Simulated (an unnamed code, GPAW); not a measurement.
ZnS (F-43m):

```cif
data_structure
_symmetry_space_group_name_H-M 'P 1'
_symmetry_Int_Tables_number 1
_cell_length_a 3.8212
_cell_length_b 3.8212
_cell_length_c 3.8212
_cell_angle_alpha 60.000
_cell_angle_beta 60.000
_cell_angle_gamma 60.000
_cell_volume 39.45
loop_
_atom_site_label
_atom_site_type_symbol
_atom_site_fract_x
_atom_site_fract_y
_atom_site_fract_z
_atom_site_occupancy
Zn1 Zn 0.75000 0.75000 0.75000 1
S1 S 0.00000 0.00000 0.00000 1
```

Question: How large are the leading components of χ(2) far below the gap, by density functional theory with LDA and PBE, without spin-orbit coupling?

Answer: By program:

```tsv
component	GPAW, LDA, without local fields, mesh 10×10×10 (pm/V)	unnamed code, PBE, with local fields (pm/V)
xyz	44.2	28.0
```

Sizes are given without sign. The space group F-43m has no centre of inversion. The columns differ in physics, since local fields as a rule lower χ(2), and sums over mesh points converge slowly, so differences of tens of per cent are common.

Wall times in the study that this comes from, which may hold more runs than are used here (ZnS, 2 atoms), on shared hosts:

| program | run | level | k-mesh | cutoff | hardware | wall time |
| --- | --- | --- | --- | --- | --- | --- |
| unnamed code | SCF and bands | PBE | 7×7×7 | 420 eV | 4 threads of Arm Neoverse V2 | 0.83 s |
| unnamed code | dielectric response | PBE | 7×7×7 | 420 eV | 4 threads of Arm Neoverse V2 | 35 s |

Each time is that of one step. Some steps read the files of earlier runs, which need not all be listed here.

[Logs are printed without paths, hosts, clocks, repeated set-up lines and the standing remarks that a program may print on its own settings, such as how far it seeks lower states.]
